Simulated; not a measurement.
# SmScO3 (Pnma): phonons and vibrational spectra, part 2 of 2

Wanted: phonon frequencies of SmScO3 (Pnma) and what follows from them.

DFT PBEsol+U, scalar-relativistic, plane waves, PAW; PAW set soft_1.

So far, magnetization (μB): step 2 (a magnetic order at the starting cell, magnetic order ferromagnetic) 20.0; step 7 (relaxation) 20. The relaxed cell has a, b, c = 5.745, 7.919, 5.515 Å (conventional setting).

In doubt: a part-filled 4f shell, where there is one, can sit in one of many states (step 9), so energies may not be the lowest and differences between runs may mislead; derivatives with an open 4f shell can jump between states (step 9), which bears on forces and vibrations.

### Step 9. Zone-centre response (continued)

Optical modes at the zone centre, without and with the macroscopic field of the longitudinal modes; each column is sorted by frequency, so a row need not hold one and the same mode. Modes with and without the field, by row, the first 40 of 57 rows:

| rank among optical modes | no field (cm⁻¹) | q along (1, 0, 0) (cm⁻¹) | q along (0, 1, 0) (cm⁻¹) | q along (0, 0, 1) (cm⁻¹) |
| --- | --- | --- | --- | --- |
| 1 | 79.6 | 79.6 | 79.6 | 79.6 |
| 2 | 98 | 99.4 | 98 | 98 |
| 3 | 105.9 | 105.9 | 105.9 | 105.9 |
| 4 | 108.1 | 108.1 | 108.1 | 109.2 |
| 5 | 110 | 110 | 110.8 | 110 |
| 6 | 110.8 | 110.8 | 115.2 | 110.8 |
| 7 | 115.2 | 115.2 | 122 | 115.2 |
| 8 | 122 | 122 | 125.9 | 122 |
| 9 | 125.9 | 125.9 | 150.9 | 125.9 |
| 10 | 150.9 | 150.9 | 151.4 | 150.9 |
| 11 | 151.4 | 151.4 | 162.5 | 151.4 |
| 12 | 162.5 | 162.5 | 165.5 | 186 |
| 13 | 186 | 186 | 187 | 189.3 |
| 14 | 189.3 | 200.8 | 189.3 | 198.3 |
| 15 | 200.8 | 209.4 | 200.8 | 200.8 |
| 16 | 220.6 | 220.6 | 220.6 | 220.6 |
| 17 | 228.7 | 228.7 | 228.7 | 228.7 |
| 18 | 233 | 237.4 | 233 | 233 |
| 19 | 237.4 | 239.2 | 237.4 | 237.4 |
| 20 | 266.5 | 266.5 | 266.5 | 266.5 |
| 21 | 270.5 | 270.5 | 270.5 | 273.6 |
| 22 | 273.6 | 282.7 | 273.6 | 282.7 |
| 23 | 282.7 | 283.9 | 282.7 | 283.9 |
| 24 | 283.9 | 288.3 | 288.3 | 288.3 |
| 25 | 288.3 | 290.5 | 303.6 | 295.4 |
| 26 | 305.5 | 305.5 | 305.5 | 305.5 |
| 27 | 318.3 | 318.3 | 318.3 | 321.2 |
| 28 | 321.2 | 321.2 | 321.2 | 329.5 |
| 29 | 331.7 | 331.7 | 332.7 | 331.7 |
| 30 | 332.7 | 334.4 | 334.4 | 332.7 |
| 31 | 334.4 | 347.4 | 345.5 | 334.4 |
| 32 | 349.4 | 360 | 349.4 | 349.4 |
| 33 | 360 | 361.2 | 361.2 | 360 |
| 34 | 361.2 | 365.1 | 365.1 | 361.2 |
| 35 | 365.1 | 368.6 | 368.6 | 365.1 |
| 36 | 368.6 | 398.6 | 398.6 | 392.6 |
| 37 | 398.6 | 399.1 | 399.1 | 398.6 |
| 38 | 399.1 | 400.5 | 418 | 418 |
| 39 | 418 | 426.2 | 426.2 | 426.2 |
| 40 | 426.2 | 432.4 | 432.4 | 432.4 |

Born charge (rows field, columns displacement) (e), principal values of the symmetric part by kind of site:

| atom | atoms with these values | low | middle | high | mean |
| --- | --- | --- | --- | --- | --- |
| Sm1 | 4 | 3.78 | 3.85 | 4.35 | 3.99 |
| Sc5 | 4 | 3.79 | 4.17 | 4.24 | 4.07 |
| O9 | 8 | -3.28 | -2.53 | -2.19 | -2.67 |
| O17 | 4 | -3.18 | -2.97 | -2.01 | -2.72 |

In full for Sm1:

```
4.02 0.00 0.15
0.00 3.78 0.00
0.33 0.00 4.17
```

High-frequency dielectric tensor:

```
5.06 0.00 0.00
0.00 4.97 0.00
0.00 0.00 5.12
```

Static dielectric tensor (ions relaxed, fixed cell):

```
23.72  0.00  0.00
 0.00 38.03  0.00
 0.00  0.00 27.60
```

Transverse modes. Infrared lines, with heights relative to the strongest:

| position (cm⁻¹) | lines merged | relative intensity |
| --- | --- | --- |
| 98 | 1 | 1.3 |
| 108 | 1 | 1.6 |
| 110 | 1 | 52 |
| 162 | 1 | 55 |
| 186 | 1 | 0.5 |
| 189 | 1 | 43 |
| 233 | 1 | 11 |
| 270 | 1 | 57 |
| 274 | 1 | 42 |
| 284 | 1 | 57 |
| 318 | 1 | 21 |
| 332 | 1 | 49 |
| 333 | 1 | 100 |
| 349 | 1 | 13 |
| 360 | 1 | 60 |
| 369 | 1 | 96 |
| 399 | 2 | 29 |
| 418 | 1 | 25 |
| 466 | 1 | 0.1 |
| 472 | 2 | 38 |
| 476 | 1 | 37 |
| 510 | 1 | 22 |
| 532 | 1 | 3.9 |

Before it was imposed, the acoustic sum rule was missed by 4.6e-5 eV/Å² and the charge sum rule by 0.0022 e. Small misses are needed for a sound result but don't prove that mesh and cutoff are converged. The lowest optical mode is real, 79.6 cm⁻¹.

### Step 10. Isotope substitution

An isotope changes the mass and not the force constants, so no new electronic calculation is needed; the shifts show which modes move this element.

The same force constants with the mass of O changed from 15.999 to 17.999 u (phonopy, no LO-TO term). Both lists are sorted by frequency; levels can cross, so a row need not hold one and the same mode. Modes under 3 cm⁻¹ are left out. Isotope shifts, by row, the first 40 of 57 rows:

| q | rank | natural mass (cm⁻¹) | changed mass (cm⁻¹) |
| --- | --- | --- | --- |
| 0 0 0 | 4 | 79.56 | 78.68 |
| 0 0 0 | 5 | 98 | 97.64 |
| 0 0 0 | 6 | 105.9 | 105.3 |
| 0 0 0 | 7 | 108.1 | 105.6 |
| 0 0 0 | 8 | 110 | 107.8 |
| 0 0 0 | 9 | 110.8 | 110.6 |
| 0 0 0 | 10 | 115.2 | 115 |
| 0 0 0 | 11 | 122 | 120.1 |
| 0 0 0 | 12 | 125.9 | 124 |
| 0 0 0 | 13 | 150.9 | 145.8 |
| 0 0 0 | 14 | 151.4 | 151.2 |
| 0 0 0 | 15 | 162.5 | 156.9 |
| 0 0 0 | 16 | 186 | 184.1 |
| 0 0 0 | 17 | 189.3 | 184.3 |
| 0 0 0 | 18 | 200.8 | 191.3 |
| 0 0 0 | 19 | 220.6 | 218.8 |
| 0 0 0 | 20 | 228.7 | 219.1 |
| 0 0 0 | 21 | 233 | 226.8 |
| 0 0 0 | 22 | 237.4 | 232.1 |
| 0 0 0 | 23 | 266.5 | 251.6 |
| 0 0 0 | 24 | 270.5 | 261.6 |
| 0 0 0 | 25 | 273.6 | 264.8 |
| 0 0 0 | 26 | 282.7 | 268.2 |
| 0 0 0 | 27 | 283.9 | 277.7 |
| 0 0 0 | 28 | 288.3 | 280.1 |
| 0 0 0 | 29 | 305.5 | 288.1 |
| 0 0 0 | 30 | 318.3 | 308 |
| 0 0 0 | 31 | 321.2 | 309.5 |
| 0 0 0 | 32 | 331.7 | 315.6 |
| 0 0 0 | 33 | 332.7 | 318.8 |
| 0 0 0 | 34 | 334.4 | 324.6 |
| 0 0 0 | 35 | 349.4 | 338.8 |
| 0 0 0 | 36 | 360 | 345.5 |
| 0 0 0 | 37 | 361.2 | 356 |
| 0 0 0 | 38 | 365.1 | 356.2 |
| 0 0 0 | 39 | 368.6 | 360.1 |
| 0 0 0 | 40 | 398.6 | 376.1 |
| 0 0 0 | 41 | 399.1 | 391.9 |
| 0 0 0 | 42 | 418 | 401.9 |
| 0 0 0 | 43 | 426.2 | 406.1 |

A mode of this element alone would shift by -5.72 %. The highest zone-centre frequency without the field goes from 656.7 to 619.1 cm⁻¹ (-5.7 %). The product of the frequency ratios over all optical modes at Γ is 0.124; the product rule, (m/m′)^(3k/2) (M′/M)^(3/2) with k = 12 such atoms and M the mass of the cell, gives 0.124.

### Step 11. Results

```
space group after relaxation (within 0.01 Å)            : Pnma
volume per atom                                         : 12.5 Å³
gap on the k-mesh                                       : 2.48 eV
highest optical mode at the zone centre (no LO-TO term) : 657 cm⁻¹
top of the zone-centre spectrum with the field          : 657 cm⁻¹
lowest optical zone-centre mode                         : 79.6 cm⁻¹
mean high-frequency dielectric constant                 : 5.05
mean static dielectric constant                         : 29.8
largest Born charge (third of the trace)                : 4.07 e
imaginary modes at Γ (the only wavevector solved)       : none
net magnetic moment of the cell as run                  : 20 μB
```

The structure is stable against zone-centre distortions, since no mode there is imaginary; other wavevectors were not solved, so zone-boundary instabilities are untested. Without the field, the optical modes at Γ span 80 to 657 cm⁻¹. No dispersion was computed. The highest mode in this list at Γ, 656.7 cm⁻¹, is mostly motion of O (100 % of the kinetic energy). The macroscopic field leaves the top of the zone-centre spectrum where it is. Lattice motion raises the mean dielectric constant from 5.049 to 29.78. The strongest infrared line is at 333 cm⁻¹. The magnetic state is the one that the run reached from its starting moments; a lower one was not ruled out. Spin-orbit coupling is left out, which can matter for the heavy elements here. The PAW files were made for PBE and serve the other functionals too. These are harmonic frequencies at zero temperature: anharmonic shifts, linewidths and thermal expansion are left out.

Measured cost: 2.6 min on 1 × NVIDIA GB200 with 16 threads of Arm Neoverse V2, shared host (DFPT phonons, PBEsol+U, spin-polarised, SmScO3, 20 atoms, k-mesh 4×4×4, cutoff 420 eV).

[Logs are printed without paths, hosts, clocks, repeated set-up lines and the standing remarks that a program may print on its own settings, such as how far it seeks lower states.]

[Hosts, paths, dates, database ids (printed as entryN), source tags and the programs' standing remarks are cut or masked in the printed files.]
